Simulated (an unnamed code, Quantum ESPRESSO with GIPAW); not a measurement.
## Shieldings and field gradients in KCaF3

The task is to compute NMR shifts of KCaF3 site by site and to simulate its spectra.

Calculated with Quantum ESPRESSO with GIPAW 8.0dev (patched build); DFT, PBEsol, plane-wave PAW (pslibrary 1.0.0 recipes), scalar-relativistic, GIPAW; a patched development version of the program.

This is a report of a sequence of runs, with most program output left out.

## (1) The structure

The structure is cubic, space group Pm-3m (No. 221). The conventional cell has a = 4.482 Å, b = 4.482 Å, c = 4.482 Å, α = 90.00°, β = 90.00°, γ = 90.00°. Nearest to Ca lie 6 F at 2.24 Å. Nearest to K lie 12 F at 3.17 Å. Nearest to F lie 2 Ca at 2.24 Å and 4 K at 3.17 Å. Farther neighbours and most contacts between anions are not listed.

The cell is a computed entry of the Materials Project; it need not be the form that is stable at ambient conditions.

## (2) Self-consistent run

The shielding is a linear response of the occupied states, which this run provides. It is converged far beyond what an energy needs, since the response uses the wavefunctions themselves. No empty states are asked for: the response is solved without them. The mesh has a spacing of 0.36 Å⁻¹ at most. The PAW files were made with ld1.x from the pslibrary 1.0.0 recipes, with GIPAW reconstruction switched on (the recipe of F slightly mended, as the packaged one fails to give a sound file).

The input, run_scf.py:

```python
from ase import Atoms
from ase.calculators.espresso import Espresso, EspressoProfile

atoms = Atoms(
    ['Ca', 'K', 'F', 'F', 'F'],
    cell=[
        [4.48172600, 0.00000000, 0.00000000],
        [0.00000000, 4.48172600, 0.00000000],
        [0.00000000, 0.00000000, 4.48172600],
    ],
    scaled_positions=[
        [0.00000000, 0.00000000, 0.00000000],
        [0.50000000, 0.50000000, 0.50000000],
        [0.50000000, 0.00000000, 0.00000000],
        [0.00000000, 0.00000000, 0.50000000],
        [0.00000000, 0.50000000, 0.00000000],
    ],
    pbc=True,
)
atoms.calc = Espresso(
    profile=EspressoProfile(command='mpirun -np 4 pw.x -nk 4', pseudo_dir='./'),
    pseudopotentials={
        'Ca': 'Ca.pbesol-spn-kjpaw_psl.1.0.0-gipaw.UPF',
        'K': 'K.pbesol-spn-kjpaw_psl.1.0.0-gipaw.UPF',
        'F': 'F.pbesol-n-kjpaw_psl.1.0.0-gipaw.UPF',
    },
    input_data={
        'control': {'calculation': 'scf', 'prefix': 'x', 'outdir': './tmp/'},
        'system': {'ecutwfc': 55, 'ecutrho': 330, 'nbnd': 20},
        'electrons': {'conv_thr': 1.0e-10, 'mixing_beta': 0.7, 'electron_maxstep': 100},
    },
    kpts=(4, 4, 4),
    koffset=(0, 0, 0),
)
print('energy', atoms.get_potential_energy(), 'eV')
```

ASE writes espresso.pwi from it and starts pw.x, whose log goes to espresso.pwo.

The input, espresso.pwi:

```
&CONTROL
   calculation      = 'scf'
   outdir           = './tmp/'
   prefix           = 'x'
   pseudo_dir       = './'
/
&SYSTEM
   nbnd             = 20
   ecutwfc          = 55
   ecutrho          = 330
   ntyp             = 3
   nat              = 5
   ibrav            = 0
/
&ELECTRONS
   electron_maxstep = 100
   conv_thr         = 1e-10
   mixing_beta      = 0.7
/
&IONS
/
&CELL
/
&FCP
/
&RISM
/
ATOMIC_SPECIES
Ca 40.078 Ca.pbesol-spn-kjpaw_psl.1.0.0-gipaw.UPF
K 39.0983 K.pbesol-spn-kjpaw_psl.1.0.0-gipaw.UPF
F 18.998403163 F.pbesol-n-kjpaw_psl.1.0.0-gipaw.UPF

K_POINTS automatic
4 4 4  0 0 0

CELL_PARAMETERS angstrom
4.48172600000000 0.00000000000000 0.00000000000000
0.00000000000000 4.48172600000000 0.00000000000000
0.00000000000000 0.00000000000000 4.48172600000000

ATOMIC_POSITIONS angstrom
Ca 0.0000000000 0.0000000000 0.0000000000  
K 2.2408630000 2.2408630000 2.2408630000  
F 2.2408630000 0.0000000000 0.0000000000  
F 0.0000000000 0.0000000000 2.2408630000  
F 0.0000000000 2.2408630000 0.0000000000
```

On the command line:

```sh
$ python run_scf.py
```

The job ended after 26 s (4 MPI ranks of Intel Xeon Platinum 8259CL at 2.50GHz (Skylake/Cascade Lake), shared host; peak memory 0.67 GiB; 1.7 min of CPU time).

It converged in 14 cycles to an estimated accuracy of 6e-12 Ry, on 10 irreducible k-points.

## (3) Shieldings

The job finds the current that a weak uniform field induces (applied as a long wave, q_gipaw) and the field that this current makes at each nucleus. On atoms with p or d valence electrons much of the paramagnetic part arises close to the nucleus, where the PAW partial waves rebuild the true states. pawproj makes the reconstruction use the PAW data sets' own projectors.

The input, nmr.in:

```
&inputgipaw
  job = 'nmr'
  prefix = 'x'
  tmp_dir = './tmp/'
  restart_mode = 'from_scratch'
  verbosity = 'low'
  q_gipaw = 0.01
  spline_ps = .true.
  conv_threshold = 1.0d-11
  use_nmr_macroscopic_shape = .false.
  pawproj(1) = .true.
  pawproj(2) = .true.
  pawproj(3) = .true.
/
```

On the command line:

```sh
$ mpirun -np 4 gipaw.x -in nmr.in > nmr.out
```

Elapsed: 87 s, on 4 MPI ranks; peak memory 0.4 GiB.

The f-sum rule is met to 0.011 of 38.6 (0.03 %). Converged shieldings require that this miss be small, but a small miss does not prove them.

From the symmetric part of each tensor, with principal values σ11 ≤ σ22 ≤ σ33: σ_iso is their mean, the span is σ33 − σ11 and the skew 3(σ_iso − σ22)/span. (gipaw.x prints an anisotropy in another convention.)

```
site  atom no.  atoms in cell  σ_iso (ppm)  span (ppm)  skew
  Ca         1              1         1084           0     -
   K         2              1       1246.1         0.0     -
   F         3              3        243.0       211.7  1.00
```

The macroscopic shape term is switched off. For a spherical sample the valence susceptibility of this run would add about 7 ppm to every site, a rough estimate, since the susceptibility converges slowly and lacks part of the PAW terms. Differences within the crystal don't depend on it, but shieldings of different compounds can't be compared to better than a few ppm without it.

Ca and K sit on cubic site symmetry, where the tensor must be isotropic. An axis of order three or more runs through F, so two principal values coincide and the skew is ±1. In this run the largest span is that of F (site symmetry 4/mmm), with principal values 172.5, 172.5 and 384.2 ppm.

The quadrupolar nuclei (43Ca and 39K) sit on sites where the field gradient vanishes by symmetry, so they have no quadrupolar coupling.

## (4) From shieldings to shifts

Spectra are read against a reference compound, and shifts rise as shieldings fall. A slope other than one corrects for the functional's tendency to overstate or understate differences of shielding.

To turn shieldings into shifts, lines fitted to measured solids are used. 19F bound to cations with low empty d or f shells (Ca, Sc, Ti, La and kin; for O also their heavier kin), which semilocal functionals deshield too much: δ = (44.2 − σ) / 1.409, zero at CFCl3, fitted to 5 measured values, from CaF2, LaF3 and ScF3, with a scatter of 5.3 ppm r.m.s., on σ without the shape term; 43Ca: δ = (1116 − σ) / 1.218, zero at aqueous Ca2+, fitted to 5 measured values, from CaCl2, CaCrO4, Ca(OH)2, CaSO4·2H2O and CaO, with a scatter of 6.0 ppm r.m.s., with σ taken with the shape term of a sphere (7.3 ppm here). Kinds of site that fitted badly were split off after the misses were seen, so the scatter is that of the points kept.

Covalently bonded atoms count as neighbours within 1.18 times the sum of their radii. Otherwise a cation's neighbours lie within 1.2 times its shortest bond (1.3 for large cations, each anion's radius taken off where they differ), and an anion's are the cations that count it.

```
site  atom no.  atoms in cell    surroundings     bonds (Å)  δ_iso (ppm)
  Ca         1              1            CaF6         2.241           20
   K         2              1            KF12         3.169            -
   F         3              3  bound to Ca2K4  2.24 to 3.17       -141.1
```

Simulated spectrum: 19F MAS at 25 kHz, 7.05 T (282.5 MHz), lines broadened by 2 ppm; rigid lattice, with dipolar and J couplings left out. Its lines over 1.5 % of the strongest:

```
δ (ppm)  area
  -52.6  0.11
 -141.1  1.00
 -229.5  0.08
 -318.0  0.02
```

Spinning sidebands lie 88.5 ppm apart.

Simulated spectrum, 43Ca fast MAS, 18.8 T (53.9 MHz), lines broadened by 3 ppm; rigid lattice, with dipolar and J couplings and satellite transitions left out: a single narrow line at 20 ppm.

## (5) Other settings and structures

Each row names what was changed: another mesh tests the sampling of the zone; another cutoff tests the basis; another functional shows how far the paramagnetic term hangs on the exchange-correlation form.

Changes of σ_iso (ppm) against the run above (PBEsol, cutoffs 55 and 330 Ry, mesh 4×4×4, 7.5 min). Times are CPU times of pw.x and gipaw.x together, on 4 MPI ranks of Intel Xeon Platinum 8259CL at 2.50GHz (Skylake/Cascade Lake), shared host; on a shared host they are rough. A run is marked as doubtful where the f-sum miss passes 0.015 electrons, or that much for each three atoms in larger cells (with Tl, Pb, Hg, Bi or Sn a third of that, or a mesh spacing over 0.26 Å⁻¹), or where the susceptibility is unphysically large.

```
                           run  CPU time  f-sum miss     Ca     K      F
                    mesh 5×5×5   7.7 min      0.0085   +0.0  +0.1   +0.2
cutoffs 35 and 320 Ry (marked)   3.7 min        0.12   +0.7  -5.2   +3.8
                           LDA   6.8 min       0.011  -17.7  -9.8  -13.0
```

The largest move is -17.7 ppm, on Ca, from LDA.

## (6) A run with a fault

One more run, with a slip of the kind that is easily made.

The input, scf.in:

```
&control
  calculation = 'scf'
  prefix = 'x'
  outdir = './tmp/'
  pseudo_dir = './'
/
&system
  ibrav = 0
  nat = 5
  ntyp = 3
  ecutwfc = 55
  ecutrho = 330
  nbnd = 20
/
&electrons
  conv_thr = 1.0d-10
  mixing_beta = 0.7
  electron_maxstep = 100
/
ATOMIC_SPECIES
  Ca 40.078 Ca.pbesol-spn-kjpaw_psl.1.0.0-gipaw.UPF
  K 39.098 K.pbesol-spn-kjpaw_psl.1.0.0-gipaw.UPF
  F 18.998 F.pbesol-n-kjpaw_psl.1.0.0-gipaw.UPF
CELL_PARAMETERS angstrom
  4.48172600 0.00000000 0.00000000
  0.00000000 4.48172600 0.00000000
  0.00000000 0.00000000 4.48172600
ATOMIC_POSITIONS crystal
  Ca 0.00000000 0.00000000 0.00000000
  K 0.50000000 0.50000000 0.50000000
  F 0.50000000 0.00000000 0.00000000
  F 0.00000000 0.00000000 0.50000000
  F 0.00000000 0.50000000 0.00000000
K_POINTS automatic
  1 1 1 0 0 0
```

On the command line:

```sh
$ mpirun -np 4 pw.x -in scf.in > scf.out
```

This SCF reached its threshold; then the response:

nmr.in is that of step 3.

On the command line:

```sh
$ mpirun -np 4 gipaw.x -in nmr.in > nmr.out
```

Wall time 13 s (4 MPI ranks); peak memory 0.4 GiB; 50 s of CPU time.

The run ends without an error, but the fault (Gamma alone for a small cell) moves σ_iso of F by -318.4 ppm (both without the shape term); the f-sum rule is missed by 6.1 electrons. Its numbers are not to be used. The induced current is an integral over the zone, which one k-point of a small cell samples far too coarsely.

## (7) Outcome

* 19F shift: -141.1 ppm
* 43Ca shift: 20 ppm
* 39K shielding without shape term: 1246.1 ppm

What this shows: 19F has one site (bound to Ca2K4), with isotropic shift -141.1 ppm. 43Ca has one site (CaF6), with isotropic shift 20 ppm. Going to mesh 5×5×5 changes no isotropic shielding by more than 0.21 ppm, so the main run is converged in that respect. A higher cutoff was not carried through on these files. The largest change with the functional is 17.7 ppm in absolute shielding; part of that drops out once each functional has its own reference line. Semilocal functionals place the empty 3d states of Ca too low, which is known to deshield neighbouring F too much. This build of gipaw.x prints that it is not audited and that its numbers are no references by themselves. It also reports spline_ps as false although the input sets it; why was not traced.

[Logs are printed without paths, hosts, clocks, repeated set-up lines and the standing remarks that a program may print on its own settings, such as how far it seeks lower states.]

[Hosts, paths, dates, database ids (printed as entryN), source tags and the programs' standing remarks are cut or masked in the printed files.]

[Where no reference line passes its bar on scatter, no shift is given, so a measured shift of this compound may stand uncompared.]
